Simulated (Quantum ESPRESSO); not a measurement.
**Collinear magnetic orders of MnSb with Quantum ESPRESSO**

Does MnSb prefer parallel or opposed moments, or none?

Main program and level: Quantum ESPRESSO 7.5; PBE; plane waves with GBRV 1.5 PBE potentials, no spin-orbit coupling.

Report form: the programs' logs are mostly left out.

The database entry behind the starting cell differs from later determinations by our own check (a about 0.5 % long), so it need not match the best structure at ambient conditions.

## 1. Set-up

It takes space group P6_3/mmc (No. 194, hexagonal). Conventional cell: a = 4.150 Å, b = 4.150 Å, c = 5.780 Å, α = 90.00°, β = 90.00°, γ = 120.00°. Nearest to Mn lie 6 Sb at 2.80 Å and 2 Mn at 2.89 Å. Sb has 6 Mn at 2.80 Å nearest. Farther neighbours are not listed.

The cell comes from the Crystallography Open Database.

## 2. Run 1, typed as ferro ++

The signs are those of the starting moments on the seeded atoms, the atoms that are given a moment.

ASE passes magmoms on as starting_magnetization. pw.x reads values of 1 or more as Bohr magnetons; where all are smaller, it reads them as fractions of the valence charge.

The input, pw.py:

```python
from ase import Atoms
from ase.calculators.espresso import Espresso, EspressoProfile

atoms = Atoms(['Mn', 'Mn', 'Sb', 'Sb'],
    cell=[[4.15, 0.0, 0.0],
         [-2.075, 3.59400543, 0.0],
         [0.0, 0.0, 5.78]],
    scaled_positions=[[0.0, 0.0, 0.0],
         [0.0, 0.0, 0.5],
         [0.33333333, 0.66666667, 0.25],
         [0.66666667, 0.33333333, 0.75]],
    pbc=True,
    magmoms=[3.5, 3.5, 0.0, 0.0])
input_data = {
    'control': {'calculation': 'scf', 'prefix': 'pwscf', 'outdir': './tmp', 'disk_io': 'nowf'},
    'system': {'ecutwfc': 40.0, 'ecutrho': 280.0, 'nbnd': 43, 'occupations': 'smearing', 'smearing': 'fd', 'degauss': 0.00367493, 'nspin': 2},
    'electrons': {'conv_thr': 8e-09, 'electron_maxstep': 150, 'mixing_beta': 0.3},
}
atoms.calc = Espresso(
    profile=EspressoProfile(command='mpirun -n 4 pw.x -nk 4', pseudo_dir='pseudo'),
    pseudopotentials={'Mn': 'mn_pbe_v1.5.uspp.F.UPF', 'Sb': 'sb_pbe_v1.4.uspp.F.UPF'},
    input_data=input_data,
    kpts=(8, 8, 8),
    koffset=(0, 0, 0))
atoms.get_potential_energy()
energy = atoms.calc.results['free_energy']
print(f'free energy: {energy:.6f} eV')
print('site moments (muB):', atoms.get_magnetic_moments().round(3))
```

Command:

```console
$ OMP_NUM_THREADS=1 python3 pw.py > pw.log
```

Elapsed: 63 s, on 4 MPI ranks of Arm Neoverse V1, shared host; peak memory 0.67 GiB; 4.2 min of CPU time.

Spin moment in the atom's sphere by atom:

```tsv
atom	spin moment in the atom's sphere (μB)
Mn1	3.46
Mn2	3.46
Sb3	-0.13
Sb4	-0.13
```

Numbers from this step:

```yaml
smearing_term_ts: 0.01761 eV
magnetization: 6.748 μB
absolute_magnetization: 7.655 μB
final_state: ferromagnetic
```

## 3. Run 2 (antiferro +−)

pw.py, as its differences from that of step 2:

```diff
@@ -12,6 +12,6 @@
     pbc=True,
-    magmoms=[3.5, 3.5, 0.0, 0.0])
+    magmoms=[3.5, -3.5, 0.0, 0.0])
 input_data = {
     'control': {'calculation': 'scf', 'prefix': 'pwscf', 'outdir': './tmp', 'disk_io': 'nowf'},
-    'system': {'ecutwfc': 40.0, 'ecutrho': 280.0, 'nbnd': 43, 'occupations': 'smearing', 'smearing': 'fd', 'degauss': 0.00367493, 'nspin': 2},
+    'system': {'ecutwfc': 40.0, 'ecutrho': 280.0, 'nbnd': 39, 'occupations': 'smearing', 'smearing': 'fd', 'degauss': 0.00367493, 'nspin': 2},
     'electrons': {'conv_thr': 8e-09, 'electron_maxstep': 150, 'mixing_beta': 0.3},
```

The input, espresso.pwi:

```
&CONTROL
   calculation      = 'scf'
   outdir           = './tmp'
   prefix           = 'pwscf'
   disk_io          = 'nowf'
   pseudo_dir       = 'pseudo'
/
&SYSTEM
   nbnd             = 39
   ecutwfc          = 40.0
   ecutrho          = 280.0
   occupations      = 'smearing'
   degauss          = 0.00367493
   smearing         = 'fd'
   nspin            = 2
   starting_magnetization(1) = 3.5
   starting_magnetization(2) = -3.5
   starting_magnetization(3) = 0.0
   ntyp             = 3
   nat              = 4
   ibrav            = 0
/
&ELECTRONS
   electron_maxstep = 150
   conv_thr         = 8e-09
   mixing_beta      = 0.3
/
&IONS
/
&CELL
/
&FCP
/
&RISM
/
ATOMIC_SPECIES
Mn  54.938044 mn_pbe_v1.5.uspp.F.UPF
Mn1 54.938044 mn_pbe_v1.5.uspp.F.UPF
Sb  121.76 sb_pbe_v1.4.uspp.F.UPF

K_POINTS automatic
8 8 8  0 0 0

CELL_PARAMETERS angstrom
4.15000000000000 0.00000000000000 0.00000000000000
-2.07500000000000 3.59400543000000 0.00000000000000
0.00000000000000 0.00000000000000 5.78000000000000

ATOMIC_POSITIONS angstrom
Mn  0.0000000000 0.0000000000 0.0000000000  
Mn1 0.0000000000 0.0000000000 2.8900000000  
Sb  -0.0000000207 2.3960036320 1.4450000000  
Sb  2.0750000208 1.1980017980 4.3350000000
```

Command:

```console
$ OMP_NUM_THREADS=1 python3 pw.py > pw.log
```

Run time: 74 s. Hardware: 4 MPI ranks; peak memory 0.71 GiB.

Spin moment in the atom's sphere by atom:

```tsv
atom	spin moment in the atom's sphere (μB)
Mn1	3.41
Mn2	-3.41
Sb3	0.00
Sb4	0.00
```

Read from the output:

* smearing term TS: 0.03197 eV
* magnetization: 0 μB
* absolute magnetization: 7.385 μB
* final state: antiferromagnetic

## 4. Start 3: antiferro q=(0,1/2,0) +−−+

This order needs a doubled cell of 8 atoms. The wavevector q is in fractions of the reciprocal vectors of the crystal's primitive cell, as the cells of these inputs are built from it; moments change sign between cells as cos(2π q·R).

The input, pw.py:

```python
from ase import Atoms
from ase.calculators.espresso import Espresso, EspressoProfile

atoms = Atoms(['Mn', 'Mn', 'Mn', 'Mn', 'Sb', 'Sb', 'Sb', 'Sb'],
    cell=[[4.15, 0.0, 0.0],
         [-4.15, 7.18801085, 0.0],
         [0.0, 0.0, 5.78]],
    scaled_positions=[[0.0, 0.0, 0.0],
         [0.0, 0.5, 0.0],
         [0.0, 0.0, 0.5],
         [0.0, 0.5, 0.5],
         [0.33333333, 0.33333333, 0.25],
         [0.33333333, 0.83333333, 0.25],
         [0.66666667, 0.16666667, 0.75],
         [0.66666667, 0.66666667, 0.75]],
    pbc=True,
    magmoms=[3.5, -3.5, -3.5, 3.5, 0.0, 0.0, 0.0, 0.0])
input_data = {
    'control': {'calculation': 'scf', 'prefix': 'pwscf', 'outdir': './tmp', 'disk_io': 'nowf'},
    'system': {'ecutwfc': 40.0, 'ecutrho': 280.0, 'nbnd': 74, 'occupations': 'smearing', 'smearing': 'fd', 'degauss': 0.00367493, 'nspin': 2},
    'electrons': {'conv_thr': 1.6e-08, 'electron_maxstep': 150, 'mixing_beta': 0.3},
}
atoms.calc = Espresso(
    profile=EspressoProfile(command='mpirun -n 4 pw.x -nk 4', pseudo_dir='pseudo'),
    pseudopotentials={'Mn': 'mn_pbe_v1.5.uspp.F.UPF', 'Sb': 'sb_pbe_v1.4.uspp.F.UPF'},
    input_data=input_data,
    kpts=(8, 4, 8),
    koffset=(0, 0, 0))
atoms.get_potential_energy()
energy = atoms.calc.results['free_energy']
print(f'free energy: {energy:.6f} eV')
print('site moments (muB):', atoms.get_magnetic_moments().round(3))
```

Command:

```console
$ OMP_NUM_THREADS=1 python3 pw.py > pw.log
```

Run time: 6.4 min. Hardware: 4 MPI ranks; peak memory 1.5 GiB; 26 min of CPU time.

Spin moment in the atom's sphere by atom:

```tsv
atom	spin moment in the atom's sphere (μB)
Mn1	3.45
Mn2	-3.45
Mn3	-3.45
Mn4	3.45
Sb5	0.00
Sb6	0.00
Sb7	0.00
Sb8	0.00
```

Numbers from this step:

```yaml
smearing_term_ts: 0.04404 eV
magnetization: 0 μB
absolute_magnetization: 15.04 μB
final_state: antiferromagnetic
```

## 5. Start 4: antiferro q=(0,1/2,1/2) +−+−

The cell is doubled to 8 atoms to hold this order.

pw.py, as its differences from that of step 4:

```diff
@@ -6,13 +6,13 @@
          [-4.15, 7.18801085, 0.0],
-         [0.0, 0.0, 5.78]],
+         [-2.075, 3.59400543, 5.78]],
     scaled_positions=[[0.0, 0.0, 0.0],
          [0.0, 0.5, 0.0],
-         [0.0, 0.0, 0.5],
-         [0.0, 0.5, 0.5],
-         [0.33333333, 0.33333333, 0.25],
-         [0.33333333, 0.83333333, 0.25],
-         [0.66666667, 0.16666667, 0.75],
-         [0.66666667, 0.66666667, 0.75]],
+         [0.0, 0.75, 0.5],
+         [0.0, 0.25, 0.5],
+         [0.33333333, 0.20833333, 0.25],
+         [0.33333333, 0.70833333, 0.25],
+         [0.66666667, 0.79166667, 0.75],
+         [0.66666667, 0.29166667, 0.75]],
     pbc=True,
-    magmoms=[3.5, -3.5, -3.5, 3.5, 0.0, 0.0, 0.0, 0.0])
+    magmoms=[3.5, -3.5, 3.5, -3.5, 0.0, 0.0, 0.0, 0.0])
 input_data = {
```

Command:

```console
$ OMP_NUM_THREADS=1 python3 pw.py > pw.log
```

The job ended after 6.5 min (4 MPI ranks; peak memory 1.5 GiB; 26 min of CPU time).

Numbers from this step:

* smearing term TS: 0.04877 eV
* magnetization: 0 μB
* absolute magnetization: 14.69 μB
* final state: antiferromagnetic
* largest moment: 3.381 μB

## 6. Run 5 (no spin polarisation)

The input, pw.py:

```python
from ase import Atoms
from ase.calculators.espresso import Espresso, EspressoProfile

atoms = Atoms(['Mn', 'Mn', 'Sb', 'Sb'],
    cell=[[4.15, 0.0, 0.0],
         [-2.075, 3.59400543, 0.0],
         [0.0, 0.0, 5.78]],
    scaled_positions=[[0.0, 0.0, 0.0],
         [0.0, 0.0, 0.5],
         [0.33333333, 0.66666667, 0.25],
         [0.66666667, 0.33333333, 0.75]],
    pbc=True)
input_data = {
    'control': {'calculation': 'scf', 'prefix': 'pwscf', 'outdir': './tmp', 'disk_io': 'nowf'},
    'system': {'ecutwfc': 40.0, 'ecutrho': 280.0, 'nbnd': 39, 'occupations': 'smearing', 'smearing': 'fd', 'degauss': 0.00367493},
    'electrons': {'conv_thr': 8e-09, 'electron_maxstep': 150, 'mixing_beta': 0.3},
}
atoms.calc = Espresso(
    profile=EspressoProfile(command='mpirun -n 4 pw.x -nk 4', pseudo_dir='pseudo'),
    pseudopotentials={'Mn': 'mn_pbe_v1.5.uspp.F.UPF', 'Sb': 'sb_pbe_v1.4.uspp.F.UPF'},
    input_data=input_data,
    kpts=(8, 8, 8),
    koffset=(0, 0, 0))
atoms.get_potential_energy()
energy = atoms.calc.results['free_energy']
print(f'free energy: {energy:.6f} eV')
```

Command:

```console
$ OMP_NUM_THREADS=1 python3 pw.py > pw.log
```

Run time: 25 s. Hardware: 4 MPI ranks; peak memory 0.55 GiB.

Read from the output:

```yaml
smearing_term_ts: 0.09268 eV
final_state: non-magnetic (no spin polarisation)
```

## 7. Energies of the orders

An order is kept where moments of 0.15 μB or more survive with the typed signs; meshes match where a doubled cell samples the same k points as the first cell.

Orders:

```tsv
start	final state	typed order kept	energy over the lowest (meV a seeded atom)	largest site moment (μB)	net moment (μB a cell of the first run)	mesh matched	CPU time (s)
ferro ++	ferromagnetic	yes	0	3.463	6.748	yes	249.7
antiferro +-	antiferromagnetic	yes	115.1	3.412	0	yes	292.6
antiferro q=(0,1/2,0) +--+	antiferromagnetic	yes	97.98	3.45	0	yes	1532
antiferro q=(0,1/2,1/2) +-+-	antiferromagnetic	yes	114.7	3.381	0	yes	1548
no spin polarisation	non-magnetic	-	1034	0	0	yes	99.03
```

## 8. Results

```json
{
  "lowest state found": "ferromagnetic (from ferro ++)",
  "largest site moment": "3.46 μB",
  "next state with moments": "antiferromagnetic, 98.0 meV a seeded atom higher",
  "state without moments": "1034 meV a seeded atom higher"
}
```

What this shows: Forming the moments gains more than four times the spread of the orders, as local moments do. This is the lowest of 5 collinear or spinless starts, no proof of the ground state.

[Logs and program files are shortened in this print: banners, set-up blocks, solver, clock and traceback lines can be left out without a mark of their own.]

[Logs are printed without paths, hosts, clocks, repeated set-up lines and the standing remarks that a program may print on its own settings, such as how far it seeks lower states.]

[Hosts, paths, dates, database ids (printed as entryN), source tags and the programs' standing remarks are cut or masked in the printed files.]

[Where a cell is said to come from a database of computed structures, the database is the Materials Project.]
